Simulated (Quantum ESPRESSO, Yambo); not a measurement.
# Excitons of SnS2 (P-3m1) on ever denser meshes, part 3 of 5

Wanted: excitons and ε₂ of SnS2 (P-3m1), with cost.

Quantum ESPRESSO 7.5 and Yambo 5.3.0; PBE and many-body steps on it, plane waves. Known limits of the many-body steps: not at the basis limit; no spin-orbit coupling; bindings not settled in the k mesh.

So far. Step 8 (Triplet (no exchange term)): The lowest triplet lies at 2.441 eV; without spin-orbit coupling triplets are dark, so no spectrum is read. Step 9 (Empty states on the mesh, 9×9×6 mesh, 32 bands): On this mesh the gap is 1.348 eV.

**11. k mesh (9×9×6)**

This step: Bethe-Salpeter equation on PBE with a scissors shift, plane waves, norm-conserving pseudopotentials.

bse6.in reads:

```
optics
bss
bse
em1s
dipoles
rim_cut
RandQpts= 1000000
RandGvec= 1 RL
Chimod= "HARTREE"
BSKmod= "SEX"
BSEmod= "resonant"
BSSmod= "d"
BSENGexx= 20 Ry
BSENGBlk= 4 Ry
% BSEQptR
 1 | 1 |
%
% BSEBands
 13 | 18 |
%
% BEnRange
 0 | 5 | eV
%
% BDmRange
 0.1 | 0.1 | eV
%
BEnSteps= 101
% BLongDir
 1 | 0 | 0 |
%
% BndsRnXs
 5 | 32 |
%
NGsBlkXs= 4 Ry
% LongDrXs
 1 | 1 | 1 |
%
% KfnQP_E
 0.926 | 1.0 | 1.0 |
%
WRbsWF
FFTGvecs= 38 Ry
```

Started as:

```bash
> OMP_NUM_THREADS=1 mpirun -n 4 yambo -F bse6.in -J bse6 -C bse6 > bse6.log
```

Log:

```text
 Yambo, version 5.3.0

 [02] CORE Variables Setup
 =========================

  [... cell, symmetries and grids as in the set-up ...]

  [02.05] Energies & Occupations
  ==============================

  [X] === General ===
  [X] Electronic Temperature                        :  0.000000  0.000000 [eV K]
  [X] Bosonic    Temperature                        :  0.000000  0.000000 [eV K]
  [X] Finite Temperature mode                       : no
  [X] El. density                                   :  0.50124E+24 [cm-3]
  [X] Fermi Level                                   :  7.454773 [eV]

  [X] === Gaps and Widths ===
  [X] Conduction Band Min                           :  1.347563 [eV]
  [X] Valence Band Max                              :  0.000000 [eV]
  [X] Filled Bands                                  :  17
  [X] Empty Bands                                   :   18   32
  [X] Direct Gap                                    :  1.888462 [eV]
  [X] Direct Gap localized at k                     :  19
  [X] Indirect Gap                                  :  1.347563 [eV]
  [X] Indirect Gap between kpts                     :  21  19
  [X] Last valence band width                       :  1.439092 [eV]
  [X] 1st conduction band width                     :  1.769777 [eV]

 [03] Transferred momenta grid and indexing
 ==========================================

 [BZ sampling] Q-grid is User defined and/or read from the database

 IBZ Q-points                                      :   62
 BZ  Q-points                                      :   486

 K/Q-points units:
 rlu = crystal or reduced units; cc = cartesian coordinates; iku = interal k-units

 Q [ 1]         [rlu]:  0.000000  0.000000  0.000000
 Q [ 2]         [rlu]:  0.000000  0.000000  0.166667
[...]
X matrix size                                    :   73
  X band range                                     :    5   32
  X e/h energy range                               : -1.000000 -1.000000 [eV]
  X Time ordering                                  : T
  X Hxc Kernel                                     : HARTREE
  X Drude frequency                                :  0.000000  0.000000
  X poles                                          :  100.0000 [o/o]
  RL vectors in the sum                            :  1809
  [r,Vnl] included                                 : yes
  Field direction                                  :  0.577350E-5  0.577350E-5  0.577350E-5
  BZ energy Double Grid                            : no
  BZ energy DbGd points                            : 0
  BZ Q point size factor                           : -1.000000
  X Optical Averaged directions                    : none

 [08] Bethe Salpeter Equation driver
 ===================================

  [08.01] Bethe Salpeter Equation @q1
  ===================================

   [08.01.01] Transition pre-analysis @q1
   ======================================

   [08.01.02] Transition Groups build-up @q1
   =========================================

   [BSK] Transition groups (total):  124
   [BSK] Size (resonant):  2430
   [BSK]         (total):  2430
   [BSK] N. of matrices :  1

   [08.01.03] Loading Dipoles @q1
   ==============================

   [08.01.04] Independent Particles properties @q1
   ===============================================

   ==========================================================

   [BSE] Exchange components :   699
   [BSE] Correlation components :    73   439

    [08.01.05.01] Screened interaction header I/O
    =============================================

    [08.01.05.02] Main kernel loop
    ==============================

    [08.01.05.03] Wave-Function Phases
    ==================================

    [BSE] WF phases found       :  88.08244 [o/o]

   [08.01.06] BSE solver(s) @q1
   ============================

   [08.01.07] Diago Solver @q1
   ===========================

 [11] Game Over & Game summary
```

The job ended (4 MPI ranks of Arm Neoverse V1, shared host).

This step gave:

- transitions in the window: 2430
- direct gap of the transition levels: 2.814 eV
- lowest state: 2.544 eV
- first strong exciton (over a fiftieth of the strongest listed): 2.644 eV
- binding of the lowest state below the direct gap: 0.2701 eV
- Coulomb term of one mesh cell: 0.1726 eV

The binding is 1.6 times the screened Coulomb term of one mesh cell (0.17 eV), so it is not shown settled.

The lowest state lies at 2.544 eV, 0.270 eV under the direct gap.

**12. Triplet (no exchange term)**

bse7.in, as its differences from bse6.in of step 11:

```diff
@@ -12,3 +12,3 @@
 BSSmod= "d"
-BSENGexx= 20 Ry
+BSENGexx= 1 RL
 BSENGBlk= 4 Ry
```

Started as:

```bash
> OMP_NUM_THREADS=1 mpirun -n 4 yambo -F bse7.in -J bse7,bse6_W -C bse7 > bse7.log
```

Log:

```text
 Yambo, version 5.3.0

 [02] CORE Variables Setup
 =========================

  [... cell, symmetries and grids as in the set-up ...]

  [02.05] Energies & Occupations
  ==============================

  [X] === General ===
  [X] Electronic Temperature                        :  0.000000  0.000000 [eV K]
  [X] Bosonic    Temperature                        :  0.000000  0.000000 [eV K]
  [X] Finite Temperature mode                       : no
  [X] El. density                                   :  0.50124E+24 [cm-3]
[...]
[06] Dipoles
 ============

  [06.01] Setup: observables and procedures
  =========================================

  [WARNING] [r,Vnl^pseudo] included in position and velocity dipoles.

  [WARNING] In case H contains other non local terms, these are neglected

 [07] Static Dielectric Matrix
 =============================

    [08.01.05.02] Main kernel loop
    ==============================

    [08.01.05.03] Wave-Function Phases
    ==================================

    [BSE] WF phases found       :  88.08244 [o/o]

   [08.01.06] BSE solver(s) @q1
   ============================

   [08.01.07] Diago Solver @q1
   ===========================

 [11] Game Over & Game summary
```

The lowest triplet lies at 2.503 eV; without spin-orbit coupling triplets are dark, so no spectrum is read.

**13. Empty states on the mesh, 12×12×6 mesh, 32 bands**

This step: Quantum ESPRESSO 7.5; DFT, PBE, plane waves, norm-conserving pseudopotentials.

pw.in reads:

```
&control
  calculation = 'nscf'
  prefix = 'x'
  outdir = 'o'
  pseudo_dir = 'pseudo'
/
&system
  ibrav = 0
  nat = 3
  ntyp = 2
  ecutwfc = 84.0
  nbnd = 32
  force_symmorphic = .true.
/
&electrons
  conv_thr = 1e-9
  electron_maxstep = 80
  diago_full_acc = .true.
  diago_thr_init = 5e-6
/
ATOMIC_SPECIES
  Sn 118.71 Sn.upf
  S 32.06 S.upf
CELL_PARAMETERS angstrom
  3.6455998776 0.0000000284 0.0000000000
  -1.8227999634 3.1571820918 0.0000000000
  0.0000000000 0.0000000000 5.8934000000
ATOMIC_POSITIONS crystal
  Sn 0.0000000000 0.0000000000 0.0000000000
  S 0.3333333333 0.6666666667 0.2527495579
  S 0.6666666667 0.3333333333 0.7472504421
K_POINTS automatic
  12 12 6 0 0 0
```

Started as:

```bash
> OMP_NUM_THREADS=1 mpirun -n 4 pw.x -nk 4 -in pw.in > pw.out
```

Log:

```text
[banner, memory and clock lines left out]
Program PWSCF v.7.5 starts

     Atomic positions and unit cell read from directory:
     o/x.save/

     Message from routine setup:
     using ibrav=0 with symmetry is DISCOURAGED, use correct ibrav instead

     G-vector sticks info

     bravais-lattice index     =            0
     lattice parameter (alat)  =       6.8892  a.u.
     unit-cell volume          =     457.7530 (a.u.)^3
     number of atoms/cell      =            3
     number of atomic types    =            2
     number of electrons       =        34.00
[...]
3        S      tau(   3) = (   0.5000000   0.2886751   1.2079893  )

     number of k points=   100

     Number of k-points >= 100: set verbosity='high' to print them.

     Dense  grid:    47651 G-vectors     FFT dimensions: (  45,  45,  72)

     The potential is recalculated from file :
     o/x.save/charge-density

     Starting wfcs are   21 randomized atomic wfcs +   11 random wfcs

     Band Structure Calculation

     End of band structure calculation

     Number of k-points >= 100: set verbosity='high' to print the bands.

     highest occupied, lowest unoccupied level (ev):     7.4735    8.8324

     XML data file, pseudopotentials, collected wavefunctions
```

Wall time 32 s (4 MPI ranks); peak memory 0.3 GiB.

This step gave:

```
gap                                                           : 1.359 eV
k of the valence top                                          : 0.0833, 0.0833, 0
k of the conduction bottom                                    : 0, 0.4167, 0.3333
least direct gap                                              : 1.907 eV
k points computed                                             : 100
lowest point of the top converged band, above the valence top : 14.10 eV
```

On this mesh the gap is 1.359 eV.

**14. Conversion and set-up**

This step: Yambo 5.3.0; conversion and set-up on PBE, plane waves, norm-conserving pseudopotentials.

Started as:

```bash
> (cd o/x.save; p2y > p2y.log; mv SAVE ../..); yambo > setup.log
```

Log:

```text
 Yambo, version 5.3.0

 [02] CORE Variables Setup
 =========================

  [02.01] Unit cells
  ==================

  Cell kind             :  HCP
  Atoms in the cell     :  Sn  S
  number of Sn atoms    :  1
  number of S  atoms    :  2

  List of atomic masses
  Mass of Sn    :  118.7100
  Mass of S     :  32.06000

  List of atomic coordinates    : [cc]
  Sn1       :  0.000000  0.000000  0.000000  order 1
  S1       : -0.313360E-7   3.97747      2.81485     order 2
  S2       :  3.444593  1.988737  8.322062  order 3

[...]
BZ  Q-points                                      :   864

 K/Q-points units:
 rlu = crystal or reduced units; cc = cartesian coordinates; iku = interal k-units

 Q [  1]        [rlu]:  0.000000  0.000000  0.000000
 Q [  2]        [rlu]:  0.000000  0.000000  0.166667
 Q [  3]        [rlu]:  0.000000  0.000000  0.333333
[...]
[... 38 further rows ...]
 Q [ 49]        [rlu]:  0.166667  0.166667  0.000000
 Q [ 50]        [rlu]:  0.166667  0.166667  0.166667

 Remaining 50 points informations can be written running with -fatlog

  [03.01] X indexes
  =================

   [03.01.01] Sigma indexes
   ========================

 [06] Game Over & Game summary
```

**15. k mesh (12×12×6)**

This step: Bethe-Salpeter equation on PBE with a scissors shift, plane waves, norm-conserving pseudopotentials.

bse9.in, as its differences from bse7.in of step 12:

```diff
@@ -12,3 +12,3 @@
 BSSmod= "d"
-BSENGexx= 1 RL
+BSENGexx= 20 Ry
 BSENGBlk= 4 Ry
@@ -18,3 +18,3 @@
 % BSEBands
- 13 | 18 |
+ 14 | 18 |
 %
```

Started as:

```bash
> OMP_NUM_THREADS=1 mpirun -n 4 yambo -F bse9.in -J bse9 -C bse9 > bse9.log
```

Log:

```text
 Yambo, version 5.3.0

 [02] CORE Variables Setup
 =========================

  [... cell, symmetries and grids as in the set-up ...]

  [02.05] Energies & Occupations
  ==============================

  [X] === General ===
  [X] Electronic Temperature                        :  0.000000  0.000000 [eV K]
  [X] Bosonic    Temperature                        :  0.000000  0.000000 [eV K]
  [X] Finite Temperature mode                       : no
  [X] El. density                                   :  0.50124E+24 [cm-3]
[...]
[08.01.04] Independent Particles properties @q1
   ===============================================

   ==========================================================

   [BSE] Exchange components :   699
   [BSE] Correlation components :    73   439

    [08.01.05.01] Screened interaction header I/O
    =============================================

    [08.01.05.02] Main kernel loop
    ==============================

    [08.01.05.03] Wave-Function Phases
    ==================================

    [BSE] WF phases found       :  91.06667 [o/o]

   [08.01.06] BSE solver(s) @q1
   ============================

   [08.01.07] Diago Solver @q1
   ===========================

 [11] Game Over & Game summary
```

Numbers from this step:

```
transitions in the window                                      : 3456
direct gap of the transition levels                            : 2.833 eV
lowest state                                                   : 2.574 eV
first strong exciton (over a fiftieth of the strongest listed) : 2.681 eV
binding of the lowest state below the direct gap               : 0.2585 eV
Coulomb term of one mesh cell                                  : 0.1432 eV
```

The binding is 1.8 times the screened Coulomb term of one mesh cell (0.14 eV), so it is not shown settled.

The lowest state lies at 2.574 eV, 0.258 eV under the direct gap.

The window of bands is narrower than in the first exciton run, so this row is not like for like with it.

The program warns that the window of bands cuts a degenerate level, which breaks the symmetry of states and spectrum.

**16. Triplet (no exchange term)**

bse10.in, as its differences from bse9.in of step 15:

```diff
@@ -12,3 +12,3 @@
 BSSmod= "d"
-BSENGexx= 20 Ry
+BSENGexx= 1 RL
 BSENGBlk= 4 Ry
```

Started as:

```bash
> OMP_NUM_THREADS=1 mpirun -n 4 yambo -F bse10.in -J bse10,bse9_W -C bse10 > bse10.log
```

Log:

```text
 Yambo, version 5.3.0

 [02] CORE Variables Setup
 =========================

  [... cell, symmetries and grids as in the set-up ...]

  [02.05] Energies & Occupations
  ==============================

  [X] === General ===
  [X] Electronic Temperature                        :  0.000000  0.000000 [eV K]
  [X] Bosonic    Temperature                        :  0.000000  0.000000 [eV K]
  [X] Finite Temperature mode                       : no
  [X] El. density                                   :  0.50124E+24 [cm-3]
[...]
[06] Dipoles
 ============

  [06.01] Setup: observables and procedures
  =========================================

  [WARNING] [r,Vnl^pseudo] included in position and velocity dipoles.

  [WARNING] In case H contains other non local terms, these are neglected

 [07] Static Dielectric Matrix
 =============================

    [08.01.05.02] Main kernel loop
    ==============================

    [08.01.05.03] Wave-Function Phases
    ==================================

    [BSE] WF phases found       :  91.06667 [o/o]

   [08.01.06] BSE solver(s) @q1
   ============================

   [08.01.07] Diago Solver @q1
   ===========================

 [11] Game Over & Game summary
```

The lowest triplet lies at 2.527 eV; without spin-orbit coupling triplets are dark, so no spectrum is read.

The program warns that the window of bands cuts a degenerate level, which breaks the symmetry of states and spectrum.

**17. Empty states on the mesh, 15×15×8 mesh, 32 bands**

This step: Quantum ESPRESSO 7.5; DFT, PBE, plane waves, norm-conserving pseudopotentials.

Changes to pw.in since step 13:

```diff
@@ -32,2 +32,2 @@
 K_POINTS automatic
-  12 12 6 0 0 0
+  15 15 8 0 0 0
```

Started as:

```bash
> OMP_NUM_THREADS=1 mpirun -n 4 pw.x -nk 4 -in pw.in > pw.out
```

Log:

```text
[banner, memory and clock lines left out]
Program PWSCF v.7.5 starts

     Atomic positions and unit cell read from directory:
     o/x.save/

     Message from routine setup:
     using ibrav=0 with symmetry is DISCOURAGED, use correct ibrav instead

     G-vector sticks info

     bravais-lattice index     =            0
     lattice parameter (alat)  =       6.8892  a.u.
     unit-cell volume          =     457.7530 (a.u.)^3
     number of atoms/cell      =            3
     number of atomic types    =            2
     number of electrons       =        34.00
[...]
3        S      tau(   3) = (   0.5000000   0.2886751   1.2079893  )

     number of k points=   192

     Number of k-points >= 100: set verbosity='high' to print them.

     Dense  grid:    47651 G-vectors     FFT dimensions: (  45,  45,  72)

     The potential is recalculated from file :
     o/x.save/charge-density

     Starting wfcs are   21 randomized atomic wfcs +   11 random wfcs

     Band Structure Calculation

     End of band structure calculation

     Number of k-points >= 100: set verbosity='high' to print the bands.

     highest occupied, lowest unoccupied level (ev):     7.4740    8.8143

     XML data file, pseudopotentials, collected wavefunctions
```

Wall time 60 s (4 MPI ranks); peak memory 0.3 GiB.

Numbers from this step:

| Quantity | Value |
| --- | --- |
| gap | 1.340 eV |
| k of the valence top | 0.0667, 0.0667, 0 |
| k of the conduction bottom | 0, 0.4667, 0.375 |
| least direct gap | 1.857 eV |
| k points computed | 192 |
| lowest point of the top converged band, above the valence top | 14.10 eV |

On this mesh the gap is 1.340 eV.

**18. Conversion and set-up**

This step: Yambo 5.3.0; conversion and set-up on PBE, plane waves, norm-conserving pseudopotentials.

Started as:

```bash
> (cd o/x.save; p2y > p2y.log; mv SAVE ../..); yambo > setup.log
```

Log:

```text
 Yambo, version 5.3.0

 [02] CORE Variables Setup
 =========================

  [02.01] Unit cells
  ==================

  Cell kind             :  HCP
  Atoms in the cell     :  Sn  S
  number of Sn atoms    :  1
  number of S  atoms    :  2

  List of atomic masses
  Mass of Sn    :  118.7100
  Mass of S     :  32.06000

  List of atomic coordinates    : [cc]
  Sn1       :  0.000000  0.000000  0.000000  order 1
  S1       : -0.313360E-7   3.97747      2.81485     order 2
  S2       :  3.444593  1.988737  8.322062  order 3

[...]
BZ  Q-points                                      :  1800

 K/Q-points units:
 rlu = crystal or reduced units; cc = cartesian coordinates; iku = interal k-units

 Q [  1]        [rlu]:  0.000000  0.000000  0.000000
 Q [  2]        [rlu]:  0.000000  0.000000  0.125000
 Q [  3]        [rlu]:  0.000000  0.000000  0.250000
[...]
[... 38 further rows ...]
 Q [ 49]        [rlu]:  0.066667  0.133333  0.375000
 Q [ 50]        [rlu]:  0.066667  0.133333 -0.500000

 Remaining 142 points informations can be written running with -fatlog

  [03.01] X indexes
  =================

   [03.01.01] Sigma indexes
   ========================

 [06] Game Over & Game summary
```

[end of part 3 of 5]

[Paths, hosts, dates, memory and timing lines, banners, echoed tables and standing remarks are left out of the program output.]

[Logs are printed without paths, hosts, clocks, repeated set-up lines and the standing remarks that a program may print on its own settings, such as how far it seeks lower states.]

[Runs of the session that timed out or met a known fault of the program may be left out.]

[Hosts, paths, dates, database ids (printed as entryN), source tags and the programs' standing remarks are cut or masked in the printed files.]
